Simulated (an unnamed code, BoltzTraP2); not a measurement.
# Carriers in ZnS (Wurtzite-2H), part 3 of 3

How do electrons and holes move in ZnS (Wurtzite-2H)? Find the band edges, their curvature and the transport coefficients against doping.

unnamed code; DFT LDA, scalar-relativistic, plane waves, PAW.

So far, gap on the ground-state mesh (eV): step 2 (a first look on a coarse mesh) 1.99; step 3 (relaxing cell and atoms, k-mesh 9×9×6, smearing width 0.02 eV) 2.19; step 8 (k-mesh 9×9×6, smearing width 0.01 eV, other band count) 2.19.

The database entry behind the starting cell differs from later determinations by our own check (about 0.4 % short), so it need not match the best structure at ambient conditions.

## Step 10: BoltzTraP2

A public code on the same bands checks the own sums.

This step: DFT LDA, scalar-relativistic, plane waves, PAW; rigid bands, constant relaxation time (BoltzTraP2 26.3.1).

Started as:

```sh
> btp2 -vv -n 2 interpolate -m 3 -e -0.11 -E 0.11 boltztrap.boltztrap
> btp2 -vv -n 2 integrate interpolation.bt2 200:900:200
```

Numbers of over 12 decimals in the logs are rounded to 6 here.

The program printed:

```text
[... loader messages cut ...]
INFO    │ successfully loaded a VASP calculation
INFO    │ Fermi energy: 0.272951
INFO    │ Number of independent second-order linear response tensors: 2
INFO    │ Nvalence (before BANDANA) = 36.0
INFO    │ BANDANA output
INFO    │ 13 0.039907 0.198072 True
INFO    │ 14 0.076058 0.213564 True
INFO    │ 15 0.108336 0.228883 True
INFO    │ 16 0.137731 0.232679 True
INFO    │ 17 0.145057 0.232679 True
INFO    │ 18 0.313222 0.408788 True
INFO    │ 19 0.342690 0.453061 True
INFO    │ Nvalence (after BANDANA chops off low and high lying bands) = 10.0
INFO    │ there are 222 irreducible k points in the input
INFO    │ 666 irreducible k points have been requested
INFO    │ 24 unique rotations
INFO    │ 15984 total k points in the sphere
INFO    │ 839 irreducible k points have been generated
INFO    │ the interpolation took 0.146 s
INFO    │ about to save the results to <dir>
INFO    │ saving the results took 0.0436 s
INFO    │ successfully loaded a BT2 calculation
INFO    │ Fermi energy: 0.272951
INFO    │ sucessfully loaded interpolation.bt2
INFO    │ rebuilding the bands took 0.295 s
INFO    │ computing the DOS took 0.128 s
INFO    │ smoothing the DOS took 0.000889 s
INFO    │ Temperatures: [200. 400. 600. 800.]
INFO    │ Fermi level from DFT: 0.272951
INFO    │ Refined Fermi level: 0.273041
INFO    │ Intrinsic chemical potential for each T: [0.27304138 0.27304138 0.27304138 0.27304138]
INFO    │ Chemical potentials: [0.06373295 0.0640496  0.06436626 ... 0.4285186  0.42883525 0.4291519 ]
INFO    │ computing the FD moments took 0.783 s
INFO    │ trace output file: interpolation.trace
INFO    │ conductivity/seebeck output file: interpolation.condtens
INFO    │ Hall coefficient output file: interpolation.halltens
INFO    │ JSON output file: interpolation.btj
```

The job ended after 5.7 s (2 threads of Intel Xeon at 2.60GHz (Ice Lake), shared host; peak memory 0.69 GiB; 6 s of CPU time).

Resolved: 1.6 or more steps of the interpolation mesh to the thermal or Fermi wavevector, and some 400 points in the thermal shell; interpolated between the rows of .condtens and .halltens to the stated doping; y agrees with x. Transport, by row, the first 40 of 48 rows:

```tsv
T (K)	doping (cm^-3, + holes)	mu - E_VBM (eV)	S x (uV/K)	S z (uV/K)	sigma/tau x (1/(Ω m s))	sigma/tau z (1/(Ω m s))	kappa_e/tau x (W/(m K s))	kappa_e/tau z (W/(m K s))	R_H xyz, B along z (cm³/C)	resolved by the mesh
200	-1.00e21	3.171	-14.2	-39.4	6.39e19	9.72e19	3.20e14	3.89e14	-0.00649	no
200	-3.00e20	2.871	-14	8.3	2.80e19	3.17e19	1.14e14	1.38e14	-0.0182	no
200	-1.00e20	2.564	36.4	31.3	8.84e18	9.52e18	5.09e13	5.67e13	-0.079	no
200	-3.00e19	2.378	-11.1	-84.3	4.42e18	4.30e18	1.61e13	1.86e13	-0.184	no
200	-1.00e19	2.284	-106	-56.3	1.31e18	2.23e18	5.51e12	4.14e12	-0.668	no
200	-1.00e18	2.197	-222.2	-299.8	1.68e17	1.24e17	3.44e11	3.35e11	-5.47	no
200	1.00e18	0.0582	522.9	503.1	2.85e16	1.82e16	8.94e10	7.40e10	11.1	no
200	1.00e19	0.0164	322.7	307.9	2.95e17	1.83e17	9.24e11	7.52e11	1.09	no
200	3.00e19	-0.0069	224.6	220	9.36e17	5.50e17	2.97e12	2.32e12	0.358	no
200	1.00e20	-0.0418	119.1	136.1	3.17e18	1.84e18	1.26e13	8.37e12	0.104	no
200	3.00e20	-0.0961	70.6	88.3	8.63e18	5.87e18	3.93e13	2.91e13	0.0286	no
200	1.00e21	-0.2023	37.8	44.2	2.64e19	2.24e19	1.30e14	1.14e14	0.00806	no
400	-1.00e21	3.162	-47.1	-57.8	6.46e19	8.80e19	7.04e14	8.11e14	-0.00634	no
400	-3.00e20	2.869	-18	-15.7	2.56e19	3.01e19	2.31e14	2.86e14	-0.02	no
400	-1.00e20	2.566	-20.9	-38	1.00e19	1.14e19	1.13e14	1.37e14	-0.0679	no
400	-3.00e19	2.372	-65.4	-96.4	3.88e18	4.47e18	3.50e13	3.69e13	-0.206	no
400	-1.00e19	2.272	-140.6	-119.7	1.35e18	1.63e18	1.09e13	1.36e13	-0.634	no
400	-1.00e18	2.158	-304.3	-326.6	1.43e17	1.57e17	1.11e12	9.31e11	-6.22	no
400	1.00e18	0.1522	594.5	612	2.97e16	1.92e16	2.16e11	1.72e11	9.88	yes
400	1.00e19	0.0715	396.5	414.9	2.97e17	1.93e17	2.19e12	1.73e12	0.984	yes
400	3.00e19	0.0307	302.8	323	8.92e17	5.81e17	6.73e12	5.24e12	0.325	yes
400	1.00e20	-0.0207	204.9	228.3	2.94e18	1.97e18	2.36e13	1.80e13	0.0939	yes
400	3.00e20	-0.0844	131.5	153.2	8.44e18	6.29e18	7.39e13	5.64e13	0.0284	no
400	1.00e21	-0.1972	75.3	82.8	2.66e19	2.31e19	2.45e14	2.19e14	0.00799	yes
600	-1.00e21	3.148	-71.2	-75.1	6.52e19	8.43e19	1.11e15	1.24e15	-0.00618	no
600	-3.00e20	2.861	-36.3	-36	2.48e19	2.96e19	3.82e14	4.67e14	-0.0208	no
600	-1.00e20	2.561	-51.1	-58.9	1.04e19	1.22e19	1.53e14	1.84e14	-0.0641	no
600	-3.00e19	2.361	-104.8	-113.8	3.75e18	4.43e18	4.80e13	5.29e13	-0.209	no
600	-1.00e19	2.252	-178.9	-176.7	1.32e18	1.54e18	1.53e13	1.90e13	-0.627	no
600	-1.00e18	2.106	-361.7	-367.9	1.37e17	1.56e17	1.54e12	1.65e12	-6.28	no
600	1.00e18	0.2614	651.8	676	2.87e16	2.06e16	3.35e11	2.71e11	9.16	yes
600	1.00e19	0.1413	454	478.3	2.86e17	2.06e17	3.37e12	2.73e12	0.913	yes
600	3.00e19	0.0823	360.5	384.9	8.57e17	6.22e17	1.02e13	8.22e12	0.302	yes
600	1.00e20	0.0124	261.2	285.4	2.83e18	2.10e18	3.44e13	2.78e13	0.0887	yes
600	3.00e20	-0.0648	179.4	200.4	8.29e18	6.56e18	1.05e14	8.62e13	0.0281	yes
600	1.00e21	-0.1879	107.7	120.4	2.65e19	2.35e19	3.51e14	3.19e14	0.00809	yes
800	-1.00e21	3.129	-92.4	-89.4	6.50e19	8.12e19	1.55e15	1.65e15	-0.00611	yes
800	-3.00e20	2.846	-56.3	-55.9	2.44e19	2.93e19	5.68e14	6.88e14	-0.0211	no
800	-1.00e20	2.552	-71.9	-75.7	1.04e19	1.23e19	1.93e14	2.32e14	-0.0635	no
800	-3.00e19	2.346	-134.1	-137.5	3.64e18	4.31e18	5.91e13	6.82e13	-0.209	no
```

Where its mesh resolves the carriers it lies within 1 µV/K of the own sums, in the mean over directions.

## Step 11: Results

| Quantity | Value |
| --- | --- |
| gap | 2.192 eV, direct |
| valence-band maximum | Γ |
| conduction-band minimum | Γ |
| electron masses (mₑ) | 0.155, 0.18, 0.18 |
| hole masses along [100], from the top branch down (mₑ) | 1.5, 0.169, 1.3 |
| hole masses along [001], from the top branch down (mₑ) | 1.47, 1.47, 0.14 |
| Seebeck coefficient at 300 K, p-type 1e19 cm⁻³ (x, y, z) | 356, 356, 368 µV/K |

What this shows: ZnS (Wurtzite-2H) has a direct gap of 2.19 eV at this level, from Γ to Γ, with conductivity masses of 0.17 mₑ (from the curvature) for electrons and 1.1 mₑ (thermal average) for holes. The valence top is 2-fold degenerate, so holes have several branches whose masses depend on direction. At 1e20 cm⁻³ and 300 K the power factor over τ is larger for holes, by a factor of 9.4; equal relaxation times are assumed, which favours heavy bands. BoltzTraP2 and the finer own interpolation differ by 0 µV/K in the median over 6 shared points, 1 at most. Between 1e17 and 1e18 cm⁻³ the Seebeck coefficient of holes falls by 198 µV/K, the (k/e) ln 10 = 198 µV/K a decade of a non-degenerate gas. The Lorenz number goes from 1.90 there (1.86 for one parabolic band at constant τ) to 2.35 at 1e21 cm⁻³, near the degenerate limit of 2.44, in 1e-8 V²/K². Semilocal functionals usually give gaps that are too small, and light masses that are too light along with them.

[Launcher and loader lines and one remark on files are left out of these logs.]

[Logs are printed without paths, hosts, clocks, repeated set-up lines and the standing remarks that a program may print on its own settings, such as how far it seeks lower states.]

[Hosts, paths, dates, database ids (printed as entryN), source tags and the programs' standing remarks are cut or masked in the printed files.]
